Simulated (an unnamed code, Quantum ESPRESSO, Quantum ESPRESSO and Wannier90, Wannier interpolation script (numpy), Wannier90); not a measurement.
# Berry curvature and Hall response of HfCo

Aim: the intrinsic anomalous Hall and Nernst conductivities of HfCo, and how far they are converged.

Method: PBE, plane waves, spinors with spin–orbit coupling; Wannier interpolation, in Quantum ESPRESSO and Wannier90.

Most raw output is cut from this account.

### Step 1. Set-up

The structure is cubic, space group Pm-3m (No. 221). Conventional cell: a = 3.164 Å, b = 3.164 Å, c = 3.164 Å, α = 90.00°, β = 90.00°, γ = 90.00°. Nearest to Hf lie 8 Co at 2.74 Å. Nearest to Co lie 8 Hf at 2.74 Å. Farther neighbours are not listed.

The cell is taken from the Crystallography Open Database. 

### Step 2. Self-consistent run

Anomalous and spin Hall currents need spin–orbit coupling here, so the states are spinors from the start. The run fixes the density and the energy scale for the windows of the Wannier step. With the coupling on, the direction of the moments lowers the symmetry and decides which components may be finite.

Starting order: parallel moments, majority spin along (0.00, 0.00, 1.00).

The input, scf.in:

```
&control
  calculation = 'scf', prefix = 'w', outdir = './tmp', pseudo_dir = './pseudo'
/
&system
  ibrav = 0, nat = 2, ntyp = 2
  ecutwfc = 82
  occupations = 'smearing', smearing = 'fd', degauss = 0.003675
  nbnd = 55
  noncolin = .true., lspinorb = .true.
  starting_magnetization(2) = 0.176, angle1(2) = 0.0000, angle2(2) = 0.0000
/
&electrons
  conv_thr = 1e-09, mixing_beta = 0.7, mixing_mode = 'TF', electron_maxstep = 100
/
CELL_PARAMETERS angstrom
 3.16400000 0.00000000 0.00000000
 0.00000000 3.16400000 0.00000000
 0.00000000 0.00000000 3.16400000
ATOMIC_SPECIES
 Hf 1.0 Hf.upf
 Co 1.0 Co.upf
ATOMIC_POSITIONS crystal
 Hf 0.50000000 0.50000000 0.50000000
 Co 0.00000000 0.00000000 0.00000000
K_POINTS automatic
 7 7 7 0 0 0
```

Started as:

```
$ OMP_NUM_THREADS=1 mpirun -n 2 pw.x -nk 2 -in scf.in > scf.out
```

Run time: 98 s. Hardware: 2 MPI ranks of Arm Neoverse V2, shared host.

Numbers from this step:

```
Fermi energy           : 17.14 eV
magnetization          : 0, 0, 0.79 μB
absolute magnetization : 1.06 μB
```

Spin moment in the sphere by atom:

| atom | x (μB) | y (μB) | z (μB) | size |
| --- | --- | --- | --- | --- |
| Hf1 | 0.000 | 0.000 | -0.050 | 0.050 |
| Co2 | 0.000 | 0.000 | 0.920 | 0.920 |

The run ends ferromagnetic, in the typed pattern.

### Step 3. Reference path

A path that lies mostly off the mesh serves as the test of the interpolation.

The input, bands.in:

```
&control
  calculation = 'bands', prefix = 'w', outdir = './tmp', pseudo_dir = './pseudo', verbosity = 'low'
/
&system
  ibrav = 0, nat = 2, ntyp = 2
  ecutwfc = 82
  occupations = 'smearing', smearing = 'fd', degauss = 0.003675
  nbnd = 55
  noncolin = .true., lspinorb = .true.
  starting_magnetization(2) = 0.176, angle1(2) = 0.0000, angle2(2) = 0.0000
/
&electrons
  conv_thr = 1e-09, mixing_beta = 0.7, mixing_mode = 'TF', electron_maxstep = 100, diago_full_acc = .true.
/
CELL_PARAMETERS angstrom
 3.16400000 0.00000000 0.00000000
 0.00000000 3.16400000 0.00000000
 0.00000000 0.00000000 3.16400000
ATOMIC_SPECIES
 Hf 1.0 Hf.upf
 Co 1.0 Co.upf
ATOMIC_POSITIONS crystal
 Hf 0.50000000 0.50000000 0.50000000
 Co 0.00000000 0.00000000 0.00000000
K_POINTS crystal_b
6
 0.00000000 0.00000000 0.00000000 10
 0.00000000 0.50000000 0.00000000 10
 0.50000000 0.50000000 0.00000000 10
 0.00000000 0.00000000 0.00000000 10
 0.50000000 0.50000000 0.50000000 10
 0.00000000 0.50000000 0.00000000 10
```

Started as:

```
$ OMP_NUM_THREADS=1 mpirun -n 2 pw.x -nk 2 -in bands.in > bands.out
```

Wall time 3.8 s (2 MPI ranks).

The program refused the input before any cycle.

### Step 4. States on the Wannier mesh

This interface needs every point of a uniform mesh, without symmetry, and many empty states for the outer window.

The input, nscf.in:

```
&control
  calculation = 'nscf', prefix = 'w', outdir = './tmp', pseudo_dir = './pseudo', verbosity = 'low'
/
&system
  ibrav = 0, nat = 2, ntyp = 2
  ecutwfc = 82
  occupations = 'smearing', smearing = 'fd', degauss = 0.003675
  nbnd = 90
  noncolin = .true., lspinorb = .true.
  starting_magnetization(2) = 0.176, angle1(2) = 0.0000, angle2(2) = 0.0000
  nosym = .true., noinv = .true.
/
&electrons
  conv_thr = 1e-09, mixing_beta = 0.7, mixing_mode = 'TF', electron_maxstep = 100, diago_full_acc = .true.
/
CELL_PARAMETERS angstrom
 3.16400000 0.00000000 0.00000000
 0.00000000 3.16400000 0.00000000
 0.00000000 0.00000000 3.16400000
ATOMIC_SPECIES
 Hf 1.0 Hf.upf
 Co 1.0 Co.upf
ATOMIC_POSITIONS crystal
 Hf 0.50000000 0.50000000 0.50000000
 Co 0.00000000 0.00000000 0.00000000
K_POINTS crystal
64
 0.0000000000 0.0000000000 0.0000000000 0.01562500
 0.0000000000 0.0000000000 0.2500000000 0.01562500
 0.0000000000 0.0000000000 0.5000000000 0.01562500
 ... (the rest of the uniform mesh)
```

Started as:

```
$ OMP_NUM_THREADS=1 mpirun -n 2 pw.x -nk 2 -in nscf.in > nscf.out
```

Run time: 3.4 min. Hardware: 2 MPI ranks.

### Step 5. The interface to Wannier90

Overlaps between neighbouring points give spreads and the position operator; the spin matrices serve the spin current.

The input, pw2wan.in:

```
&inputpp
  outdir = './tmp', prefix = 'w', seedname = 'w'
  write_mmn = .true., write_amn = .true., write_spn = .true., spn_formatted = .true.
/
```

Started as:

```
$ OMP_NUM_THREADS=1 mpirun -n 2 pw2wannier90.x -in pw2wan.in > pw2wannier90.out
```

The job ended after 40 s (2 MPI ranks).

### Step 6. Wannier90

The subspace is chosen for smoothness across the zone with the frozen states kept; with no localisation steps the functions are the projections of the trial orbitals on that subspace.

The input, w.win:

```
num_wann = 36
num_bands = 74
exclude_bands = 1-16
dis_win_max = 58.45
dis_froz_max = 20.14
dis_num_iter = 100
dis_conv_tol = 1e-7
dis_mix_ratio = 0.8
num_iter = 0
conv_tol = 1e-6
conv_window = 4
num_print_cycles = 50
guiding_centres = true
spinors = true
spn_formatted = true
write_u_matrices = true
begin projections
f=0.500000,0.500000,0.500000:s;p;d
f=0.000000,0.000000,0.000000:s;p;d
end projections
begin unit_cell_cart
ang
 3.16400000 0.00000000 0.00000000
 0.00000000 3.16400000 0.00000000
 0.00000000 0.00000000 3.16400000
end unit_cell_cart
begin atoms_frac
Hf 0.50000000 0.50000000 0.50000000
Co 0.00000000 0.00000000 0.00000000
end atoms_frac
mp_grid = 4 4 4
begin kpoints
 0.0000000000 0.0000000000 0.0000000000
 0.0000000000 0.0000000000 0.2500000000
 0.0000000000 0.0000000000 0.5000000000
 ... (the rest of the uniform mesh)
end kpoints
```

Started as:

```
$ OMP_NUM_THREADS=1 mpirun -n 2 wannier90.x w > wannier90.out
```

Numbers from this step:

| Quantity | Value |
| --- | --- |
| gauge-invariant spread | 28.52 Å² |
| diagonal spread | 7.07e-4 Å² |
| off-diagonal spread | 21.73 Å² |
| total spread | 50.25 Å² |

### Step 7. Hall conductivity by postw90

postw90 sums the same curvature point by point at zero temperature, here on a coarse mesh as a check of size and sign.

The input, w.win:

```
(the same file with)
berry = true
berry_task = ahc
berry_kmesh = 12 12 12
berry_curv_adpt_kmesh = 5
berry_curv_adpt_kmesh_thresh = 100
fermi_energy_min = 16.1427
fermi_energy_max = 18.1427
fermi_energy_step = 0.1
```

Started as:

```
$ OMP_NUM_THREADS=1 mpirun -n 2 postw90.x w > ahc.out
```

T = 0 K, mesh [12, 12, 12]. The anomalous Hall conductivity, xy by shift of the Fermi energy, zero at the Fermi energy typed for the model:

| shift of the Fermi energy (eV) | anomalous Hall conductivity, xy (S/cm) |
| --- | --- |
| -1.000 | -667 |
| -0.900 | -309 |
| -0.800 | -333 |
| -0.700 | -385 |
| -0.600 | -155 |
| -0.500 | -77.8 |
| -0.400 | -194 |
| -0.300 | -192 |
| -0.200 | -164 |
| -0.100 | -69.9 |
| 0.000 | 29.9 |
| 0.100 | -99 |
| 0.200 | 43 |
| 0.300 | -104 |
| 0.400 | 149 |
| 0.500 | 1.9 |
| 0.600 | 130 |
| 0.700 | 492 |
| 0.800 | 823 |
| 0.900 | 452 |
| 1.000 | 404 |

The scan is centred on the Fermi energy typed for the model. At zero temperature and on this coarse mesh it is a rough check.

### Step 8. Interpolation on dense meshes

Now the model is summed over the zone. Several meshes show the convergence; the finer ones use the symmetry of the state to skip equivalent points.

A script takes Wannier90's subspace and gauge as they are, with no iterations of its own, and reads the exact spin matrices. Pairs of states closer than 0.02 eV are damped in the spin and orbital sums (the key broadening serves the optics alone). Meshes are rounded to multiples of the Wannier mesh, and the results are averaged over the point group, which imposes its zeros and equalities. The key l_leaves_out drops the listed p shells from the orbital operator. Vectors are given as (σ_yz, σ_zx, σ_xy). The axis is that of the majority spin, which the programs print as a positive magnetization (up less down electrons); the magnetic moment of electrons points against their spin, so papers that count along it give the other sign.

The input, berry.in:

```
seed = w
model = wannier90
reduce_mesh = true
fermi_energy = 17.14270
temperature = 200
threads = 2
electrons = 13
moments = -0.000 -0.000 -0.050  -0.000 -0.000 0.920
meshes = 16 16 16  36 36 36  56 56 56
outer_window = 8.66 58.45
frozen_window = 8.66 20.14
l_leaves_out = 2 5  # p shells of the metals
broadening = 0.2
plane = -0.5 -0.0 -0.5  1 0 0  0 0 1
plane_points = 61
node_window = 0.2
node_mesh = 14
```

Started as:

```
$ python berry.py berry.in
```

The job ended after 47 s (2 threads; peak memory 0.34 GiB).

The model could not be held against a path, so its sums are not taken as properties.

This step gave:

* least singular value of the projections: 0.05206

### Step 9. Spin Hall conductivity by postw90

postw90 gives one component by its own formula, as a check of size and sign.

The input, w.win:

```
(the same file with)
berry = true
berry_task = shc
shc_method = qiao
berry_kmesh = 12 12 12
shc_alpha = 1
shc_beta = 2
shc_gamma = 3
kubo_adpt_smr = false
kubo_smr_fixed_en_width = 0.1
fermi_energy_min = 16.1427
fermi_energy_max = 18.1427
fermi_energy_step = 0.1
```

Started as:

```
$ OMP_NUM_THREADS=1 mpirun -n 2 postw90.x w > shc.out
```

T = 0 K, mesh [12, 12, 12]. Table of spin Hall conductivity, z:xy by shift of the Fermi energy, zero at the Fermi energy typed for the model:

| shift of the Fermi energy (eV) | spin Hall conductivity, z:xy ((hbar/e) S/cm) |
| --- | --- |
| -1.000 | 316 |
| -0.900 | 192 |
| -0.800 | 179 |
| -0.700 | 267 |
| -0.600 | 167 |
| -0.500 | 200 |
| -0.400 | 254 |
| -0.300 | 251 |
| -0.200 | 396 |
| -0.100 | 623 |
| 0.000 | 915 |
| 0.100 | 666 |
| 0.200 | 346 |
| 0.300 | 477 |
| 0.400 | 540 |
| 0.500 | 309 |
| 0.600 | 138 |
| 0.700 | -371 |
| 0.800 | -283 |
| 0.900 | -423 |
| 1.000 | -529 |

The scan is centred on the Fermi energy typed for the model. At zero temperature and on this coarse mesh it is a rough check.

### Step 10. Outcome

| Item | Value |
| --- | --- |
| Hall conductivities | none obtained |

In words: No Hall value is taken from this chain: the model could not be checked on a path, as told above.

[Logs and program files are shortened in this print: banners, set-up blocks, solver, clock and traceback lines can be left out without a mark of their own.]

[Logs are printed without paths, hosts, clocks, repeated set-up lines and the standing remarks that a program may print on its own settings, such as how far it seeks lower states.]

[Hosts, paths, dates, database ids (printed as entryN), source tags and the programs' standing remarks are cut or masked in the printed files.]

[Where a cell is said to come from a database of computed structures, the database is the Materials Project.]

[Lattice constants of own cells that a recipe calls measured were typed without a cited source.]

[This study's Quantum ESPRESSO runs used version 7.5.]
